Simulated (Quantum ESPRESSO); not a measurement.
# CaF2 (Fluorite): what a setting does to the phonons

Wanted: convergence of the phonon frequencies of CaF2 (Fluorite).

Main program and level: Quantum ESPRESSO 7.5; DFT LDA, scalar-relativistic, plane waves, PseudoDojo norm-conserving pseudopotentials.

The experiments to compare with:

“Microwave characterisation of CaF2 at cryogenic temperatures using a dielectric resonator technique” (2012, arxiv:1209.0110) reports for CaF2, fluorite, by TE011 dielectric resonator (Bridgman-grown crystal machined into a cylinder, 81 K): static dielectric constant (real relative permittivity at 29.25 GHz, 81 K) 6.505 ± 0.026 [Microwave value at 29.25 GHz; uncertainty dominated by sample dimensions].

Report form: the programs' logs are mostly left out.

**1. The structure**

It takes space group Fm-3m (No. 225, cubic). Conventional cell: a = 5.462 Å, b = 5.462 Å, c = 5.462 Å, α = 90.00°, β = 90.00°, γ = 90.00°. Nearest to Ca lie 8 F at 2.37 Å. F has 4 Ca at 2.37 Å nearest. Farther neighbours and most contacts between anions are not listed.

**2. A first look**

Before anything dear is run, a loose run with smearing shows whether this is a metal and how far the cell is from rest.

The input, probe.in:

```
 &control
    calculation='scf',
    prefix='x',
    outdir='./tmp',
    pseudo_dir='./pseudo',
    tprnfor=.true.,
    tstress=.true.,
    verbosity='high',
 /
 &system
    ibrav=2,
    celldm(1)=10.32168409,
    nat=3,
    ntyp=2,
    ecutwfc=92.0,
    occupations='smearing',
    smearing='gaussian',
    degauss=0.01,
 /
 &electrons
    conv_thr=1.0d-07,
    mixing_beta=0.7,
    electron_maxstep=100,
 /
ATOMIC_SPECIES
 Ca     40.0780  Ca.upf
 F      18.9984  F.upf
ATOMIC_POSITIONS crystal
 Ca     0.000000000   0.000000000   0.000000000
 F      0.750000000   0.750000000   0.750000000
 F      0.250000000   0.250000000   0.250000000
K_POINTS automatic
 6 6 6 0 0 0
```

Run with:

```console
$ OMP_NUM_THREADS=1 mpirun -n 4 pw.x -nk 4 -in probe.in > probe.out
```

Elapsed: 5.7 s, on 4 MPI ranks of Arm Neoverse V1, shared host; 22 s of CPU time.

Numbers from this step:

| Quantity | Value |
| --- | --- |
| volume per atom | 13.58 Å³ |
| pressure | -6.744 GPa |
| gap on the k-mesh | 6.947 eV |

A gap of 6.9 eV opens on this mesh, so the crystal is taken as an insulator; the start stands at -6.7 GPa.

**3. Relaxing the cell and atoms**

The relaxation runs at a cutoff a fifth above that of the response, since stress converges more slowly with the basis than frequencies do. Forces and stress are brought to rest with tight thresholds.

The input, relax.in:

```
 &control
    calculation='vc-relax',
    prefix='x',
    outdir='./tmp',
    pseudo_dir='./pseudo',
    tprnfor=.true.,
    tstress=.true.,
    forc_conv_thr=2.0d-05,
    etot_conv_thr=1.0d-07,
    nstep=40,
 /
 &system
    ibrav=2,
    celldm(1)=10.32168409,
    nat=3,
    ntyp=2,
    ecutwfc=110,
    occupations='fixed',
    nbnd=14,
 /
 &electrons
    conv_thr=1.0d-11,
    mixing_beta=0.7,
    electron_maxstep=100,
 /
 &ions
 /
 &cell
    press_conv_thr=0.2,
 /
ATOMIC_SPECIES
 Ca     40.0780  Ca.upf
 F      18.9984  F.upf
ATOMIC_POSITIONS crystal
 Ca     0.000000000   0.000000000   0.000000000
 F      0.750000000   0.750000000   0.750000000
 F      0.250000000   0.250000000   0.250000000
K_POINTS automatic
 8 8 8 0 0 0
```

Run with:

```console
$ OMP_NUM_THREADS=1 mpirun -n 4 pw.x -nk 4 -in relax.in > relax.out
```

It took 84 s on 4 MPI ranks; 5.6 min of CPU time.

Relaxation path:

| step | energy less that of the first step (eV) | largest force (eV/Å) | pressure (GPa) | volume (Å³) |
| --- | --- | --- | --- | --- |
| 1 | 0.0000 | 0.0000 | -6.70 | 40.74 |
| 2 | -0.0466 | 0.0000 | -4.08 | 39.36 |
| 3 | -0.0688 | 0.0000 | 0.72 | 37.39 |
| 4 | -0.0694 | 0.0000 | -0.06 | 37.67 |
| 5 | -0.0694 | 0.0000 | 0.00 | 37.65 |
| 6 | -0.0694 | 0.0000 | 0.00 | 37.65 |
| 7 | -0.0693 | 0.0000 | 0.00 | 37.65 |

```
conventional cell, symmetrised  before  after  change
                         a (Å)   5.462  5.320  -2.6 %
                         b (Å)   5.462  5.320  -2.6 %
                         c (Å)   5.462  5.320  -2.6 %
              volume (Å³/atom)   13.58  12.55  -7.6 %
```

The relaxed structure:

```
CELL_PARAMETERS angstrom
-2.66021 0.00000 2.66021
0.00000 2.66021 2.66021
-2.66021 2.66021 0.00000
ATOMIC_POSITIONS crystal
Ca 0.00000 0.00000 0.00000
F 0.75000 0.75000 0.75000
F 0.25000 0.25000 0.25000
```

The last row of the table of steps is pw.x's closing run on a basis chosen anew for the final cell, so its energy can jump.

This step gave:

- volume per atom: 12.55 Å³
- pressure: 0.002 GPa
- gap on the k-mesh: 7.427 eV

The volume changes by -7.6 % from the cell with which this run began.

**4. Self-consistent run for the response**

The response is built on this ground state, so it is converged far tighter than an energy would need. With a gap, occupations are fixed, which also allows the response to an electric field.

The input, scf.in:

```
 &control
    calculation='scf',
    prefix='x',
    outdir='./tmp',
    pseudo_dir='./pseudo',
    tprnfor=.true.,
    tstress=.true.,
 /
 &system
    ibrav=2,
    celldm(1)=10.054155,
    nat=3,
    ntyp=2,
    ecutwfc=92.0,
    occupations='fixed',
    nbnd=14,
 /
 &electrons
    conv_thr=1.0d-12,
    mixing_beta=0.7,
    electron_maxstep=100,
 /
ATOMIC_SPECIES
 Ca     40.0780  Ca.upf
 F      18.9984  F.upf
ATOMIC_POSITIONS crystal
 Ca     0.000000000   0.000000000   0.000000000
 F      0.750000000   0.750000000   0.750000000
 F      0.250000000   0.250000000   0.250000000
K_POINTS automatic
 8 8 8 0 0 0
```

Run with:

```console
$ OMP_NUM_THREADS=1 mpirun -n 4 pw.x -nk 4 -in scf.in > scf.out
```

Run time: 14 s. Hardware: 4 MPI ranks.

Numbers from this step:

- pressure: -0.009 GPa

The cell stands at -0.009 GPa, close enough for phonons.

**5. Linear response at Γ**

At q = 0 one unit cell holds all displacements; symmetry groups them into irreducible representations that are solved one by one. The response to a field gives ε∞ and the Born charges, which polar modes need.

The input, ph.in:

```
phonons
 &inputph
    prefix='x',
    outdir='./tmp',
    fildyn='g.dyn',
    tr2_ph=1.0d-18,
    epsil=.true.,
 /
0.000000000000 0.000000000000 0.000000000000
```

Run with:

```console
$ OMP_NUM_THREADS=1 mpirun -n 4 ph.x -nk 4 -in ph.in > ph.out
```

Run time: 4.4 min. Hardware: 4 MPI ranks.

This step gave:

```yaml
miss_of_the_charge_sum_rule: 2.60e-4 e
largest_acoustic_frequency_at_the_zone_centre_before_the_sum_rule: -2.66 cm⁻¹
highest_optical_zone_centre_mode_no_lo_to_term: 339.6 cm⁻¹
lowest_optical_zone_centre_mode: 278.8 cm⁻¹
mean_high_frequency_dielectric_constant: 2.365
largest_born_charge_in_size_third_of_the_trace: 2.382 e
```

Born charge (rows field, columns displacement), before the sum rule (e), principal values of the symmetric part by kind of site:

| atom | atoms with these values | low | middle | high | mean |
| --- | --- | --- | --- | --- | --- |
| Ca1 | 1 | 2.38 | 2.38 | 2.38 | 2.38 |
| F2 | 2 | -1.19 | -1.19 | -1.19 | -1.19 |

In full for Ca1:

```
2.38 0.00 0.00
0.00 2.38 0.00
0.00 0.00 2.38
```

High-frequency dielectric tensor:

```
2.36 0.00 0.00
0.00 2.36 0.00
0.00 0.00 2.36
```

The acoustic modes at Γ come out as far as 2.7 cm⁻¹ from zero, where they should vanish, a small numerical error; the Born charges miss their sum rule by 2.6e-4 e, which is good.

**6. Modes with the sum rule**

A rigid shift of the crystal must cost nothing, but grids and finite bases break this; the acoustic sum rule is imposed before the matrix is diagonalised again. With Born charges the intensities follow, and the static dielectric tensor.

The input, dynmat.in:

```
 &input
    fildyn='g.dyn',
    asr='simple',
    fileig='dynmat.eig',
    lperm=.true.,
 /
```

Run with:

```console
$ dynmat.x -in dynmat.in > dynmat.out
```

Elapsed: 0.46 s, on 1 thread.

Read from the output:

| Item | Value |
| --- | --- |
| mean static dielectric constant | 7.255 |

Unit eigenvectors of the mass-weighted matrix after the sum rule; no LO-TO term. Modes at Γ, with each element's share of the kinetic energy:

```csv
mode,frequency (cm⁻¹),symmetry,Ca %,F %
1,0.0,acoustic,51,49
2,0.0,acoustic,51,49
3,0.0,acoustic,51,49
4,278.8,T1u,49,51
5,278.8,T1u,49,51
6,278.8,T1u,49,51
7,339.6,T2g,0,100
8,339.6,T2g,0,100
9,339.6,T2g,0,100
```

Displacements in mode 4 (278.8 cm⁻¹), the largest set to 1:
```
Ca1  0.34 -0.23  0.95
F2  -0.36  0.25 -1.00
F3  -0.36  0.25 -1.00
```

Displacements in mode 8 (339.6 cm⁻¹), the largest set to 1:
```
Ca1  0.00  0.00  0.00
F2   0.24  0.12  1.00
F3  -0.24 -0.12 -1.00
```

Degenerate modes summed, no LO-TO term. Infrared lines, with heights relative to the strongest:

```csv
position (cm⁻¹),lines merged,label,"IR intensity, relative"
279,3,T1u,100
340,3,T2g,0.0
```

Static dielectric tensor (ions relaxed, fixed cell):

```
7.25 0.00 0.00
0.00 7.25 0.00
0.00 0.00 7.25
```

The rule moves no optical mode by more than 0.1 cm⁻¹.

**7. Modes along a direction of q (1 0 0)**

A longitudinal polar mode sets up a macroscopic field that stiffens it; the term hangs on the direction from which q goes to zero.

The input, dynmat.in:

```
 &input
    fildyn='g.dyn',
    asr='simple',
    fileig='dynmat.eig',
    q(1)=1.0,
    q(2)=0.0,
    q(3)=0.0,
 /
```

Run with:

```console
$ dynmat.x -in dynmat.in > dynmat.out
```

Elapsed: 0.46 s, on 1 thread.

Numbers from this step:

| Quantity | Value |
| --- | --- |
| highest mode moved by the LO-TO term | 488.4 cm⁻¹ |

Zone-centre frequencies as printed; negative means imaginary. Modes:

```
mode  frequency (cm⁻¹)
   1                 0
   2                 0
   3                 0
   4             278.8
   5             278.8
   6             339.6
   7             339.6
   8             339.6
   9             488.4
```

The field moves one mode, from 279 to 488 cm⁻¹; the others stay.

**8. Self-consistent run for the response, k mesh 4×4×4**

The response is a sum over the zone, so the k mesh is scanned at a fixed cell.

scf.in, as its differences from that of step 4:

```diff
@@ -30,2 +30,2 @@
 K_POINTS automatic
- 8 8 8 0 0 0
+ 4 4 4 0 0 0
```

Run with:

```console
$ OMP_NUM_THREADS=1 mpirun -n 4 pw.x -nk 4 -in scf.in > scf.out
```

Wall time 4.3 s (4 MPI ranks); 17 s of CPU time.

**9. Linear response at Γ, k mesh 4×4×4**

It starts from a fresh copy of the ground state of step 8.

ph.in, as its differences from that of step 5:

```diff
@@ -4,3 +4,3 @@
     outdir='./tmp',
-    fildyn='g.dyn',
+    fildyn='s.dyn',
     tr2_ph=1.0d-18,
```

Run with:

```console
$ OMP_NUM_THREADS=1 mpirun -n 4 ph.x -nk 4 -in ph.in > ph.out
```

Run time: 79 s. Hardware: 4 MPI ranks.

**10. Ground state, k mesh 6×6×6**

scf.in, as its differences from that of step 8:

```diff
@@ -30,2 +30,2 @@
 K_POINTS automatic
- 4 4 4 0 0 0
+ 6 6 6 0 0 0
```

Run with:

```console
$ OMP_NUM_THREADS=1 mpirun -n 4 pw.x -nk 4 -in scf.in > scf.out
```

Wall time 7.6 s (4 MPI ranks).

**11. Linear response at Γ, k mesh 6×6×6**

It starts from a fresh copy of the ground state of step 10.

ph.in is that of step 9.

Run with:

```console
$ OMP_NUM_THREADS=1 mpirun -n 4 ph.x -nk 4 -in ph.in > ph.out
```

The job ended after 2.4 min (4 MPI ranks).

**12. Linear response at Γ, k mesh 8×8×8**

It starts from a fresh copy of the ground state of step 4.

ph.in is that of step 11.

The job ended after 4.5 min (4 MPI ranks; 18 min of CPU time).

The highest optical mode without the LO-TO term lies at 339.6 cm⁻¹, +0.0 from the run before, and the lowest at 278.8 cm⁻¹.

**13. Ground state, k mesh 10×10×10**

scf.in, as its differences from that of step 10:

```diff
@@ -30,2 +30,2 @@
 K_POINTS automatic
- 6 6 6 0 0 0
+ 10 10 10 0 0 0
```

Run with:

```console
$ OMP_NUM_THREADS=1 mpirun -n 4 pw.x -nk 4 -in scf.in > scf.out
```

It took 22 s on 4 MPI ranks.

**14. Zone-centre response, k mesh 10×10×10**

It starts from a fresh copy of the ground state of step 13.

ph.in is that of step 12.

Run with:

```console
$ OMP_NUM_THREADS=1 mpirun -n 4 ph.x -nk 4 -in ph.in > ph.out
```

Wall time 6.9 min (4 MPI ranks); 27 min of CPU time.

The highest optical mode without the LO-TO term lies at 339.6 cm⁻¹, +0.0 from the run before, and the lowest at 278.8 cm⁻¹.

**15. Self-consistent run for the response, k mesh 12×12×12**

scf.in, as its differences from that of step 13:

```diff
@@ -30,2 +30,2 @@
 K_POINTS automatic
- 10 10 10 0 0 0
+ 12 12 12 0 0 0
```

Run with:

```console
$ OMP_NUM_THREADS=1 mpirun -n 4 pw.x -nk 4 -in scf.in > scf.out
```

Run time: 29 s. Hardware: 4 MPI ranks.

**16. Linear response at Γ, k mesh 12×12×12**

It starts from a fresh copy of the ground state of step 15.

ph.in is that of step 14.

Run with:

```console
$ OMP_NUM_THREADS=1 mpirun -n 4 ph.x -nk 4 -in ph.in > ph.out
```

Elapsed: 10 min, on 4 MPI ranks; 41 min of CPU time.

The highest optical mode without the LO-TO term lies at 339.6 cm⁻¹, -0.0 from the run before, and the lowest at 278.8 cm⁻¹.

**17. Self-consistent run for the response, k mesh 14×14×14**

scf.in, as its differences from that of step 15:

```diff
@@ -30,2 +30,2 @@
 K_POINTS automatic
- 12 12 12 0 0 0
+ 14 14 14 0 0 0
```

Run with:

```console
$ OMP_NUM_THREADS=1 mpirun -n 4 pw.x -nk 4 -in scf.in > scf.out
```

Run time: 40 s. Hardware: 4 MPI ranks.

**18. Zone-centre response, k mesh 14×14×14**

It starts from a fresh copy of the ground state of step 17.

ph.in is that of step 16.

Run with:

```console
$ OMP_NUM_THREADS=1 mpirun -n 4 ph.x -nk 4 -in ph.in > ph.out
```

Run time: 14 min. Hardware: 4 MPI ranks.

The highest optical mode without the LO-TO term lies at 339.6 cm⁻¹, +0.0 from the run before, and the lowest at 278.8 cm⁻¹.

**19. Ground state, k mesh 16×16×16**

scf.in, as its differences from that of step 17:

```diff
@@ -30,2 +30,2 @@
 K_POINTS automatic
- 14 14 14 0 0 0
+ 16 16 16 0 0 0
```

Run with:

```console
$ OMP_NUM_THREADS=1 mpirun -n 4 pw.x -nk 4 -in scf.in > scf.out
```

It took 62 s on 4 MPI ranks; 4.2 min of CPU time.

**20. Zone-centre response, k mesh 16×16×16**

It starts from a fresh copy of the ground state of step 19.

ph.in is that of step 18.

Run with:

```console
$ OMP_NUM_THREADS=1 mpirun -n 4 ph.x -nk 4 -in ph.in > ph.out
```

Elapsed: 20 min, on 4 MPI ranks; 81 min of CPU time.

The highest optical mode without the LO-TO term lies at 339.6 cm⁻¹, +0.0 from the run before, and the lowest at 278.8 cm⁻¹.

**21. The series together: k divisions**

No sum rule. Series, by row:

```
k divisions (longest)  mode 1 (cm⁻¹)  mode 2 (cm⁻¹)  mode 3 (cm⁻¹)  mode 4 (cm⁻¹)  mode 5 (cm⁻¹)  mode 6 (cm⁻¹)  mode 7 (cm⁻¹)  mode 8 (cm⁻¹)  mode 9 (cm⁻¹)  mean ε∞  pressure (GPa)  CPU time (s)
                    4           -2.6           -2.6           -2.6          278.8          278.8          278.8          339.6          339.6          339.6    2.364           -0.01         333.2
                    6          -2.63          -2.63          -2.63          278.8          278.8          278.8          339.6          339.6          339.6    2.364           -0.01         616.8
                    8          -2.66          -2.66          -2.66          278.8          278.8          278.8          339.6          339.6          339.6    2.365           -0.01          1141
                   10          -1.08          -1.08          -1.08          278.8          278.8          278.8          339.6          339.6          339.6    2.365           -0.01          1730
                   12          -2.72          -2.72          -2.72          278.8          278.8          278.8          339.6          339.6          339.6    2.365           -0.01          2599
                   14          -2.73          -2.73          -2.73          278.8          278.8          278.8          339.6          339.6          339.6    2.365           -0.01          3630
                   16          -2.47          -2.47          -2.47          278.8          278.8          278.8          339.6          339.6          339.6    2.365           -0.01          5139
```

Shifts of the modes along the series. The frequency less that of the tightest run by k divisions:

| k divisions | optical mode 1 (cm⁻¹) | optical mode 4 (cm⁻¹) |
| --- | --- | --- |
| 4.00 | -0.01 | -0.01 |
| 6.00 | 0 | -0.01 |
| 8.00 | 0 | -0.01 |
| 10.00 | 0.01 | 0.01 |
| 12.00 | 0 | -0.01 |
| 14.00 | 0 | -0.01 |
| 16.00 | 0 | 0 |

The optical modes lie up to 0.0 cm⁻¹ from the reference run of the series, and 0.01 cm⁻¹ in the run next to it. These are the frequencies of ph.x before the sum rule.

**22. Results**

```json
{
  "space group after relaxation": "Fm-3m",
  "volume per atom": "12.6 Å³",
  "gap on the k-mesh": "7.43 eV",
  "highest optical zone-centre mode (no LO-TO term)": "339.6 cm⁻¹",
  "lowest optical zone-centre mode": "278.8 cm⁻¹",
  "highest mode moved by the LO-TO term": "488.4 cm⁻¹",
  "mean high-frequency dielectric constant": "2.36",
  "largest Born charge in size (third of the trace)": "2.38 e",
  "mean static dielectric constant": "7.25",
  "imaginary optical modes at the zone centre (no q mesh in this session)": "none",
  "shift between the two tightest values of k divisions": "0.0100 cm⁻¹"
}
```

The step to the tightest k divisions moves no mode (acoustic ones at Γ apart) by more than 0.05 cm⁻¹, and from k divisions 4 on these modes hold within 1 cm⁻¹ of the tightest run. Over the series in k divisions the highest listed mode runs from 339.6 to 339.6 cm⁻¹ and the CPU time spans a factor of 15. At the LDA level the optical modes of CaF2 (Fluorite) at the zone centre (no LO-TO term) run from 279 to 340 cm⁻¹. Along the directions run, the highest mode that the macroscopic field moves lies at 488 cm⁻¹. Lattice motion raises the mean dielectric constant from 2.365 to 7.255. The Born charge of Ca is 2.382 e against a formal charge of +2, somewhat above it. Of the 6 optical modes, 3 are infrared active alone and 3 are Raman active alone; inversion symmetry keeps the two sets apart. These are harmonic frequencies at zero temperature: anharmonic shifts and linewidths and thermal expansion are left out.

Calculation against experiment:

| quantity | measured | LDA PseudoDojo norm-conserving, Quantum ESPRESSO |
| --- | --- | --- |
| static dielectric constant (mean of the tensor) | 6.505 | 7.25 (+11.5 %) |

Measured values from arxiv:1209.0110 (2012).

Verdict: The static dielectric constant is off by +11.5 %: fair agreement. The grades are ours: good and fair within 10 and 25 % for the static dielectric constant. Zero-point motion and thermal expansion (measured at up to 81 K) are not in the computed static dielectric constant.

[Host names and launcher messages were left out of these logs when they were recorded.]

[Logs are printed without paths, hosts, clocks, repeated set-up lines and the standing remarks that a program may print on its own settings, such as how far it seeks lower states.]

[Hosts, paths, dates, database ids (printed as entryN), source tags and the programs' standing remarks are cut or masked in the printed files.]
